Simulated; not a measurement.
# Charge state −1 of V_Hf in HfO2 (P2_1/c), part 2 of 2

How does the lattice of HfO2 (P2_1/c) respond to V_Hf at charge −1, and which states lie at the filling edge? The model is a cell of 96 host atoms with 1 Hf taken out.

Plane-wave PAW DFT, r2SCAN; relaxation and single points of a defect supercell at fixed charge in a uniform background.

So far: Starting point; Relaxing the atoms, r2SCAN.

### Step 3. Single point on the relaxed structure

Level of this step: plane-wave PAW DFT, r2SCAN; single point of a charged defect supercell on the structure relaxed with r2SCAN; PAW set soft_1.

Defect states can disperse in a cell of this size, so the energy is taken again at a 2×2×2 shifted mesh, on the relaxed structure. This run also reports how far each state near the gap is spread, and the spin density at the nuclei.

The sampling is now a 2×2×2 shifted mesh.

The input, qm1_M3.point/input.yaml:

```yaml
crystal:
  checkpoint: "../qm1_M3.relax.run"
  host: checkpoint
total_charge: -1
basis:
  ecutwfc: 500
  xc_grid: 2
hamiltonian:
  xc: r2scan
  pseudopotentials: { kind: paw, paw: { folder: soft_1 } }
kpoints:
  mp_grid: { grid: [2, 2, 2], shift: [0.5, 0.5, 0.5] }
magnetization:
  spin_polarized: true
  initial_magnetization: 3
  spin_locking: { lock_magnetization: hard }
scf:
  occupations: { method: fermi_dirac, width: 0.01 }
  max_iter: 100
output:
  forces: true
  eigenvalues: true
  charged_corrections:
    epsilon: [[5.04, 0.0, 0.14], [0.0, 5.07, 0.0], [0.14, 0.0, 4.75]]
    static_epsilon: [[20.65, 0.0, 1.35], [0.0, 18.84, 0.0], [1.35, 0.0, 15.26]]
    defect_position: [0.638089, 0.520914, 0.604131]
  eigenstates: { localisation: true }
  populations: true
  efg: {}
checkpoint:
  read: "../qm1_M3.relax.run"
  write: "../qm1_M3.point.run"
  compress: false
  write_wavefunctions: false
  write_every: 100000
```

Run with:

```console
> dft run input.yaml --threads 10 --pin off --max-ram 37683MiB --backend cuda --events-out ev --progress --plain --runs-dir out
```

Numbers of over 12 decimals in the logs are rounded to 6 here.

The log of the run:

```text
[...]
crystal.checkpoint: the structure is that of <dir>, a `relax` run, at its step 11: its result, under r2scan at a charge of -1 e; 95 atoms read, 0 with a starting moment; crystal.structure_sha256 for this input is
Hf: output.efg is read without spin–orbit coupling, which moves field gradients at and beside such atoms by some per cent and up to a factor of two; PAW files take it under magnetization.noncollinear and magnetization.spin_orbit
[...]
GPU FFT provider: cuFFT
GPU libraries: cuBLAS 13.8.2, cuFFT 12.4.0, cuSOLVER 12.3.4
Crystal: 95 atoms, lattice volume = 1107.655 Å³
Basis set: ecut = 500 eV, 28081 PW (Γ), exchange–correlation on 150×160×160 points (8 copies of the dense FFT grid, shifted against one another)
Bands: 717, of which v1, the nominal top of the filled ones, is band 596 counted from 1 (595 counted from 0)
Symmetry: 1 space group operations
[...]
k-points: 4 of 8 (time reversal used)
[...]
Stability of the state it starts from, as read at its close in the collinear treatment: not read, because the mixer in use, unlike msr1, does not test its closes by its own steps (another_mixer); its run was given moments
Starting moments: Σ|m| = 3 μB on 95 of 95 sites; this step starts from the density that it was given
[...]
GPU buffer pool allocated for 480000 grid points (all kernels)
[...]
SCF iter   7: F=-524305.424148 eV  HF=-524305.424148 eV  |F-HF|=3.49e-9  |Δ(HF+E_count)|=   2.28e-8  Δρ=1.01e-6 (↑8.25e-7 ↓1.01e-6)  dr2=2.23e-8  dr2_τ=2.93e-10  dr2_m=7.19e-10  M=3.000 μB ∫|m|=3.439 μB  ethr=8.40e-12  ⟨swp⟩=3.5  Hψ=16487  notcnv=0
SCF 1 converged in 7 iterations: F = -524305.424148 eV  dr2 = 2.23e-8
[...]
some or all of what a close reads of its open shells is tried by no SCF: some or all of their fillings by name were not asked, since the model of its bands would take too long in so large a cell. [...]
this state was not tested for a lower state beside it, because the mixer in use, unlike msr1, does not test its closes by its own steps (another_mixer; see scf.mixing.algorithm and scf.lower_state_search)
SCF converged after 7 iterations
Magnetization: 3.0000 μB (597.0000 up, 594.0000 down)
Absolute magnetization: 3.4467 μB (∫|ρ↑−ρ↓|, with the PAW one-centre terms)
[...]
Per-site moments (μB) at R_I (Å): [(0.00231774, 0.837633), (-0.00745674, 0.838478), (-0.000150358, 0.842180), [... 92 left out ...]
Free energy (F): -524305.424148 eV
[...]
Internal energy: -524305.424148 eV  (E = F + TS)
E sigma→0 (E₀):  -524305.424148 eV
Fermi energy:    12.484567 (↑ 14.482335, ↓ 12.483017) eV
[...]
--- Forces (eV/Å), atoms counted from 1 ---
  atom   1  Hf     0.00694563    -0.00396832    -0.00957987
  atom   2  Hf     0.01514169     0.00274646    -0.01637194
  [... 19 atoms left out ...]
  atom  22  O     -0.00087257     0.00312539     0.00232418
  [... 27 atoms left out ...]
  atom  50  Hf     0.00399820    -0.00430766     0.00167338
  [... 2 atoms left out ...]
  atom  53  O     -0.00530866     0.00657271    -0.00521348
  [... 9 atoms left out ...]
  atom  63  Hf    -0.00598756     0.00984396     0.01547366
  [... 4 atoms left out ...]
  atom  68  O     -0.00414302    -0.00158145     0.01178786
  [... 15 atoms left out ...]
  atom  84  O      0.00685162     0.00510805    -0.01714613
  [... 2 atoms left out ...]
  atom  87  Hf    -0.00241793     0.00321971    -0.00009009
  [... 1 atom left out ...]
  atom  89  O     -0.00197249     0.00129606    -0.00927874
  atom  90  O     -0.00072434    -0.00489998     0.00967037
  [... 1 atom left out ...]
  atom  92  O     -0.00461961    -0.00043572    -0.00386046
  [... 3 atoms left out ...]
  max |Σ_I F_I| component: 3.64e-3 eV/Å
--- PAW observables at the nuclei: V_zz in 10²¹ V/m², potentials from the cell's mean, atoms counted from 1 ---
  [... 42 lines on atoms farther from the defect left out ...]
  atom  22  O  V_zz =   +20.121705   η = 0.2378   by run symmetry: allowed
            electrostatic potential = -628.647852 V   contact ρ = 2159.339026 e/Å³   contact ρ_s (e/Å³): all electrons +0.865831, valence +2.234496
  [... 54 lines on atoms farther from the defect left out ...]
  atom  50  Hf V_zz =   -13.477552   η = 0.4770   by run symmetry: allowed
[...]
atom  53  O  V_zz =    +1.551049   η = 0.8410   by run symmetry: allowed
[...]
atom  63  Hf V_zz =    -9.992620   η = 0.6272   by run symmetry: allowed
[...]
atom  68  O  V_zz =    -2.352483   η = 0.3894   by run symmetry: allowed
[...]
atom  84  O  V_zz =   +17.705143   η = 0.3324   by run symmetry: allowed
[...]
atom  87  Hf V_zz =    +9.227251   η = 0.8842   by run symmetry: allowed
[...]
atom  89  O  V_zz =    -4.149407   η = 0.1313   by run symmetry: allowed
[...]
atom  90  O  V_zz =    -2.006739   η = 0.8960   by run symmetry: allowed
[...]
atom  92  O  V_zz =   +21.964867   η = 0.1006   by run symmetry: allowed
[...]
F Makov-Payne    = n/a  (the rows are of the electrons' constant alone; dft place-levels tells what screens the charge)
[...]
--- Band table (eV; the first three rows and the last of 8) ---
[...]
[... further k-points left out ...]
--- Löwdin populations: 95 sites ---
  site symbol       q [e]    m [muB]
     0     Hf     24.5034     0.0040
     1     Hf     24.5007    -0.0429
  [... 19 atoms left out ...]
    21      O      6.4226     0.8342
  [... 27 atoms left out ...]
    49     Hf     24.4841    -0.0019
  [... 2 atoms left out ...]
    52      O      6.6716     0.0080
  [... 9 atoms left out ...]
    62     Hf     24.4852    -0.0007
  [... 4 atoms left out ...]
    67      O      6.6797     0.0114
  [... 15 atoms left out ...]
    83      O      6.4360     0.7260
  [... 2 atoms left out ...]
    86     Hf     24.4797    -0.0015
  [... 1 atom left out ...]
    88      O      6.6833     0.0041
    89      O      6.6829     0.0351
  [... 1 atom left out ...]
    91      O      6.4220     0.8717
  [... 3 atoms left out ...]
  spilling = 0.002730 (of n_electrons = 1191.000000)
```

Run time: 29 s. Hardware: 1 × NVIDIA H100 80GB HBM3 with 10 threads of AMD EPYC 7R13 (Zen 3), shared host; peak memory 5.2 GiB; 3.4 min of CPU time.

Under r2SCAN at a 2×2×2 shifted mesh the largest force component on this structure is 0.02 eV/Å.

From eigenstates.tsv, first k-point; energies on the run's zero. The participation number counts the atoms that a state is spread over, of 95; bands count from 0.

| spin | band | energy (eV) | occupation | participation | largest share on | share |
| --- | --- | --- | --- | --- | --- | --- |
| down | 588 | 11.775 | 1.00 | 41.1 | O93 | 0.07 |
| down | 589 | 11.799 | 1.00 | 30.4 | O90 | 0.10 |
| down | 590 | 11.887 | 1.00 | 25.8 | O89 | 0.11 |
| down | 591 | 11.931 | 1.00 | 29.3 | O60 | 0.07 |
| down | 592 | 12.043 | 1.00 | 12.5 | O68 | 0.20 |
| down | 593 | 12.091 | 1.00 | 19.1 | O71 | 0.11 |
| down | 594 | 12.864 | 0.00 | 5.2 | O84 | 0.37 |
| down | 595 | 13.193 | 0.00 | 5.7 | O92 | 0.27 |
| down | 596 | 13.423 | 0.00 | 3.8 | O92 | 0.37 |
| down | 597 | 16.929 | 0.00 | 50.9 | Hf52 | 0.04 |
| down | 598 | 17.014 | 0.00 | 51.0 | Hf74 | 0.05 |
| up | 591 | 11.748 | 1.00 | 29.1 | O53 | 0.09 |
| up | 592 | 11.770 | 1.00 | 36.2 | O36 | 0.06 |
| up | 593 | 11.859 | 1.00 | 26.5 | O89 | 0.10 |
| up | 594 | 11.895 | 1.00 | 28.6 | O68 | 0.08 |
| up | 595 | 12.016 | 1.00 | 10.0 | O68 | 0.24 |
| up | 596 | 12.083 | 1.00 | 20.0 | O71 | 0.11 |
| up | 597 | 16.925 | 0.00 | 51.9 | Hf52 | 0.04 |
| up | 598 | 17.001 | 0.00 | 50.1 | Hf74 | 0.05 |
| up | 599 | 17.117 | 0.00 | 52.8 | Hf27 | 0.05 |
| up | 600 | 17.234 | 0.00 | 49.1 | Hf1 | 0.06 |
| up | 601 | 17.272 | 0.00 | 56.3 | Hf28 | 0.04 |

Under r2SCAN at the first k-point of a 2×2×2 shifted mesh, the highest filled state is spin down, spread over 19 of 95 atoms, and the lowest empty one, 0.77 eV above it, is spin down, spread over 5 of 95 atoms.

Valence electrons by atom (Löwdin), nearest atoms first, with the excess over far atoms of the same element, which can also hold differences between inequivalent host sites (the log counts sites from 0):

| atom | distance from the centre (Å) | electrons | excess |
| --- | --- | --- | --- |
| O92 | 2.12 | 6.422 | -0.287 |
| O22 | 2.21 | 6.423 | -0.287 |
| O68 | 2.31 | 6.680 | -0.030 |
| O90 | 2.38 | 6.683 | -0.026 |
| O53 | 2.40 | 6.672 | -0.038 |
| O89 | 2.44 | 6.683 | -0.026 |
| O84 | 2.44 | 6.436 | -0.273 |
| Hf87 | 3.31 | 24.480 | -0.029 |

The largest moments in the atoms' spheres: O92 0.75, O22 0.73, O84 0.63, O81 0.22, O5 0.17, O46 0.10 μB.

Isotropic hyperfine couplings from the contact spin densities (Fermi contact term with core polarisation, no dipolar part), the largest:

| atom | isotope | distance from the centre (Å) | contact spin density (e/Å³) | A (MHz) |
| --- | --- | --- | --- | --- |
| O22 | 17O | 2.21 | 0.866 | -25.9 |
| O92 | 17O | 2.12 | 0.761 | -22.8 |
| O84 | 17O | 2.44 | 0.718 | -21.5 |
| O5 | 17O | 4.42 | 0.480 | -14.4 |
| Hf2 | 177Hf | 3.38 | -1.50 | -13.5 |
| O81 | 17O | 4.72 | 0.426 | -12.7 |
| Hf39 | 177Hf | 3.99 | -0.985 | -8.8 |
| Hf73 | 177Hf | 3.44 | -0.823 | -7.4 |
| O46 | 17O | 4.46 | 0.205 | -6.1 |
| Hf15 | 177Hf | 4.00 | -0.660 | -5.9 |

From the caveats of place-levels on the r2SCAN run of this state at a 2×2×2 shifted mesh, each cut to its opening words:

- charge −1 (3 μB): it parts from the run at its places by a charge that spreads by about 2.8 Å along one vector (1.8 Å or more is wide), by its potential at epsilon [[5.04, 0, [...]
- charge −1 (3 μB): the far atoms show a dipole or second moment of the defect's charge, for which the correction takes or leaves out 0.137 eV: further moments aren't read, and [...]
- charge −1 (3 μB): its displacements don't fall off away from the defect: farther atoms stand 0.029 Å off the host's places
- charge −1 (3 μB): flagged: stability check not made

### Step 4. Summary of results

| Quantity | Value |
| --- | --- |
| charge | −1 |
| total moment | 3.00 μB, locked in the input |
| energy gained in the first finished relaxation of this state as set up | 3.87 eV, from the randomly displaced start |
| largest displacement from the ideal sites | 0.39 Å |
| atoms nearest to the centre | O 2.12, O 2.21, O 2.31, O 2.38, O 2.40, O 2.44, O 2.44 Å |
| correction by place-levels, image charge and alignment (r2SCAN) | 0.58 eV |
| highest filled state at the first k-point | spin down, spread over 19 of 95 atoms |
| lowest empty state at the first k-point | 0.77 eV above it, spin down, spread over 5 of 95 atoms |
| largest moment in an atom's sphere | 0.75 μB on O92; 1 other comes within a tenth of that |
| largest contact hyperfine coupling | -26 MHz (17O, O22) |

In words: At charge −1 the cell relaxes by 3.87 eV from its start (a figure that depends in part on that start) in its first finished relaxation; after the last one (r2SCAN) atoms stand up to 0.39 Å from the ideal sites; at the first k-point the highest filled state is spread over 19 of 95 atoms and the lowest empty one lies 0.77 eV above it. place-levels (r2SCAN) holds charge −1 at 3 μB (lowest) and 1 μB (0.01 eV over the lowest), and puts (0/−1) at 0.12 eV and (−1/−2) at 0.58 eV above the valence top, with a gap of 4.60 eV. The energy fell by 3.874 eV from the randomly displaced start; against the sites as typed, O84 ends farthest off, by 0.39 Å, once the mean shift is taken out. Against a neutral run at the same places, place-levels reads the difference in charge as wide (2.75 Å where it is widest against the cell, wide from 1.79 Å); the carrier so read can be that of either run. Keep in mind: r2SCAN makes the gap too small and tends to spread out bound carriers; spin–orbit coupling, which can matter with heavy atoms, is left out.

[Logs are printed without paths, hosts, clocks, repeated set-up lines and the standing remarks that a program may print on its own settings, such as how far it seeks lower states.]

[Hosts, paths, dates, database ids (printed as entryN), source tags and the programs' standing remarks are cut or masked in the printed files.]

[A defect's name tells the site on which it was built; relaxed atoms can leave that site.]

[For some hosts the program warned that the k-mesh of the response run may be too coarse for force constants and the static dielectric constant; such warnings are not shown here.]
